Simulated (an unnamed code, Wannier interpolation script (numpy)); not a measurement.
# Spin Hall response of CoReGe, part 2 of 2

Wanted: a Wannier model of CoReGe with spin–orbit coupling and its spin Hall conductivity.

unnamed code; PBEsol, plane waves, spinors with spin–orbit coupling; Wannier interpolation.

So far. Step 2 (SCF on spinors): The moments are lost. Step 3 (The Wannier set): The run wrote the overlaps, projections and energies for the next step.

### Step 4. Interpolation on dense meshes

Level of this step: Wannier interpolation of PBEsol plane-wave DFT on spinors with spin-orbit coupling, norm-conserving fully relativistic potentials; rigid bands, intrinsic parts; majority spin along the axis (Wannier interpolation script (numpy)).

Now the model is summed over the zone. Several meshes show the convergence; the finer ones use the symmetry of the state to skip equivalent points.

A script picks the subspace from the projections, lowers the spread by a short descent, and takes spin and orbital operators from the orthonormalised projections. Pairs of states closer than 0.02 eV are damped in the spin and orbital sums (the key broadening serves the optics alone). Meshes are rounded to multiples of the Wannier mesh, and the results are averaged over the point group, which imposes its zeros and equalities. The tops of the windows are set anew from the energies on the Wannier mesh. The key l_leaves_out drops the listed p shells from the orbital operator. Vectors are given as (σ_yz, σ_zx, σ_xy). The axis is that of the majority spin, which the programs print as a positive magnetization (up less down electrons); the magnetic moment of electrons points against their spin, so papers that count along it give the other sign.

File berry.in:

```
seed = w
model = projections
fermi_energy = 20.11636
temperature = 300
threads = 4
electrons = 40
meshes = 12 12 12  24 24 24  39 39 39
reduce_mesh = true
outer_window = 7.27 63.41
frozen_window = 7.27 22.12
subspace_iterations = 15
spread_steps = 150
start = atomic
l_leaves_out = 3 4 9 10  # p shells of the metals
broadening = 0.1
bands_file = bands.tsv
path = 0 0 0  0.50000006 3.3e-09 0  0.33333337 0.3333333 0  0 0 0  0 0 0.5  0.50000006 3.3e-09 0.5
check_window = 1.5
```

Launch:

```console
$ python berry.py berry.in
```

What it wrote:

```text
Wannier interpolation of Berry-phase quantities

 bands 246, functions 88, k-points 27 (3 3 3), neighbours 8
 states in the outer window: 186 to 192; frozen: 46 to 52
 subspace: Omega_I = 62.4429 A^2 after 15 iterations; least singular value of the projections 6.09e-02; spread descent 150 steps; share on the trial orbitals 0.9852
 total spread 79.7487 A^2
   n      centre (A)                     spread (A^2)
   1   -0.0187    0.6921    0.4150     1.0682
   2    0.0544   -0.3261    0.1038     1.0828
   3    0.0097   -0.6808    3.0547     1.0802
   4    0.2669    0.4445    3.0311     1.1064
   5   -0.2352    0.3972   -0.4366     1.1212
   6    0.4829    0.4039   -0.4221     1.0955
[...]
sums are averaged over 48 operations of the point group (24 with time reversal)
 Fermi level of the model for 40 electrons at 300 K: 20.1246 eV (+8 meV from the typed one)

 bands on the path within 1.5 eV of the Fermi level: miss against the run's own, r.m.s. 19.3 meV, largest 185 meV (2914 levels)
 model ready after 94 s

 anomalous Hall conductivity at the Fermi level (S/cm)
   mesh            T = 0: yz          zx          xy    |  T: yz          zx          xy       seconds   points summed
   12   12   12          0.0         0.0         0.0  |         0.0         0.0         0.0      13.4      1728
   24   24   24          0.0         0.0         0.0  |         0.0         0.0         0.0      11.0      1350
   39   39   39          0.0         0.0         0.0  |         0.0         0.0         0.0      30.4      3969
 mesh 12 12 12: spin Hall z:xy x:yz y:zx    -978.6    -435.9    -364.7; orbital    -994.9    2171.9    4518.5; Nernst   0.000   0.000   0.000
 mesh 24 24 24: spin Hall z:xy x:yz y:zx    -988.1    -456.0    -385.9; orbital    -913.0    2195.2    4466.8; Nernst   0.000   0.000   0.000
 mesh 39 39 39: spin Hall z:xy x:yz y:zx    -981.5    -442.3    -379.4; orbital    -932.5    2196.3    4471.1; Nernst   0.000   0.000   0.000
 largest part removed by the averaging on the shifted mesh 12 12 12 (noise of model and mesh): ahc 38, shc 42, ohc 53

 at the Fermi level, T = 300 K: states below 40.003, density of states 8.686 /eV a cell
[...]
plasma energies xx yy zz (eV):    3.305    3.305    2.521
[...]
spin Hall conductivity ((hbar/e) S/cm); rows current, columns field
   x         0.0        0.0        0.0
             0.0        0.0     -442.3
             0.0      379.4        0.0
   y         0.0        0.0      442.3
             0.0        0.0        0.0
          -379.4        0.0        0.0
   z         0.0     -981.5        0.0
           981.5        0.0        0.0
             0.0        0.0        0.0
 orbital (atom-centred) Hall conductivity ((hbar/e) S/cm); rows current, columns field
   x         0.0        0.0        0.0
             0.0        0.0     2196.3
             0.0    -4471.1        0.0
   y         0.0        0.0    -2196.3
             0.0        0.0        0.0
          4471.1        0.0        0.0
   z         0.0     -932.5        0.0
           932.5        0.0        0.0
             0.0        0.0        0.0
[...]
done after 149 s
```

It took 2.5 min on 4 threads of Arm Neoverse V1, shared host; peak memory 1 GiB; 5.4 min of CPU time.

The model follows the run's bands within 1.5 eV of the Fermi energy to 19 meV r.m.s. and 185 meV at worst, inside the 50 and 400 meV that were set as limits.

Wannier model against the run's bands. Electronic bands along the path, in eV, zero at the Fermi level of the self-consistent run; # counts the bands kept:

```csv
point,#33,#34,#35,#36,#37,#38,#39,#40
Γ,0.40,0.40,0.48,0.48,1.49,1.49,1.73,1.73
0.47 of the way,-0.30,-0.29,0.31,0.32,0.89,0.90,1.40,1.40
M,-0.50,-0.49,-0.36,-0.35,0.05,0.05,0.12,0.12
0.47 of the way,-0.79,-0.78,-0.48,-0.48,-0.05,-0.05,0.51,0.51
K,-1.01,-1.01,-0.73,-0.73,-0.43,-0.43,0.91,0.91
0.47 of the way,-0.48,-0.48,0.17,0.17,0.20,0.21,0.87,0.88
Γ,0.40,0.40,0.48,0.48,1.49,1.49,1.73,1.73
0.47 of the way,0.12,0.12,0.22,0.22,0.80,0.80,1.00,1.00
A,-0.04,-0.03,-0.02,-0.02,0.01,0.02,0.02,0.02
0.53 of the way,-0.09,-0.09,-0.08,-0.08,0.12,0.12,0.13,0.13
L,-0.54,-0.53,-0.53,-0.52,0.05,0.05,0.05,0.06
```

The same for DFT:

```csv
point,#33,#34,#35,#36,#37,#38,#39,#40
Γ,0.40,0.40,0.48,0.48,1.49,1.49,1.73,1.73
M,-0.46,-0.46,-0.34,-0.34,0.05,0.05,0.11,0.11
K,-1.01,-1.01,-0.73,-0.73,-0.43,-0.43,0.91,0.91
Γ,0.40,0.40,0.48,0.48,1.49,1.49,1.73,1.73
A,-0.03,-0.03,-0.03,-0.03,0.02,0.02,0.02,0.02
L,-0.50,-0.50,-0.50,-0.50,0.04,0.04,0.04,0.04
```

On the meshes from coarse to fine the spin Hall component z:xy at 300 K reads -979, -988 and -982 (hbar/e) S/cm. The last step changes it by under 1 %, so at the Fermi energy the sum has settled for this model.

T = 300 K, mesh [39, 39, 39]. The spin Hall conductivity by shift of the Fermi energy, zero at the neutral filling; values in (hbar/e) S/cm:

```csv
shift of the Fermi energy (eV),z:xy,x:yz,y:zx
-1.50,-1172,-832,-841
-1.35,-354,-548,-495
-1.20,499,-172,-148
-1.05,341,315,-4.9
-0.95,282,301,-45.1
-0.80,417,189,-134
-0.65,295,-75.2,-364
-0.50,170,-14.1,-332
-0.35,108,-7.3,-160
-0.20,-962,198,56.5
-0.05,-1035,-94.3,-235
0.00,-982,-442,-379
0.05,-828,-674,-356
0.20,-63.3,-439,95.5
0.35,20.2,-432,-143
0.50,-108,-411,-138
0.65,-144,-122,-56.1
0.80,-3.3,35.6,-31
0.95,202,108,-19.8
1.05,330,152,-8.3
1.20,448,184,-3.9
1.35,612,151,-70.1
1.50,744,514,245
```

### Step 5. A check by hand

The volume an atom is 13.44 Å³, and its cube root, d = 2.38 Å, serves as a length scale. One conductance quantum over that length gives (e²/h)/d = 3.874×10⁻⁵ S / 2.38×10⁻⁸ cm = 1628 S/cm. The computed -982 (ħ/e) × S/cm is -0.60 of that. For a sample with a resistivity of 50 μΩ cm (σ = 2×10⁴ S/cm, a value assumed for the example) the spin Hall angle, θ = (2e/ħ) σ_s/σ, would be 2 × -982/20000 = -9.8 %; authors who leave out the factor 2 quote half of that.

### Step 6. Summary of results

| Property | Result |
| --- | --- |
| state | non-magnetic |
| spin Hall conductivity z:xy (spin:current,field) at 300 K | -982 (hbar/e) S/cm |
| Wannier functions | 88, miss along the path 19 meV r.m.s. near the Fermi energy |

The spin Hall conductivity z:xy is -982 (hbar/e) S/cm, a sizeable value. Within ±1.0 eV this spin Hall component is largest in size, about -1045, with the Fermi energy shifted by -0.15 eV, and it changes sign in that range; away from zero shift the mesh wasn't checked. Only the intrinsic part is computed; wherever there are carriers, scattering adds side-jump and skew parts of either sign. The typed moments were lost or fell under 0.15 μB, so the values are those of a state taken as non-magnetic. The atoms were not relaxed.

[Logs and program files are shortened in this print: banners, set-up blocks, solver, clock and traceback lines can be left out without a mark of their own.]

[Logs are printed without paths, hosts, clocks, repeated set-up lines and the standing remarks that a program may print on its own settings, such as how far it seeks lower states.]

[Hosts, paths, dates, database ids (printed as entryN), source tags and the programs' standing remarks are cut or masked in the printed files.]

[Where a cell is said to come from a database of computed structures, the database is the Materials Project.]

[Lattice constants of own cells that a recipe calls measured were typed without a cited source.]
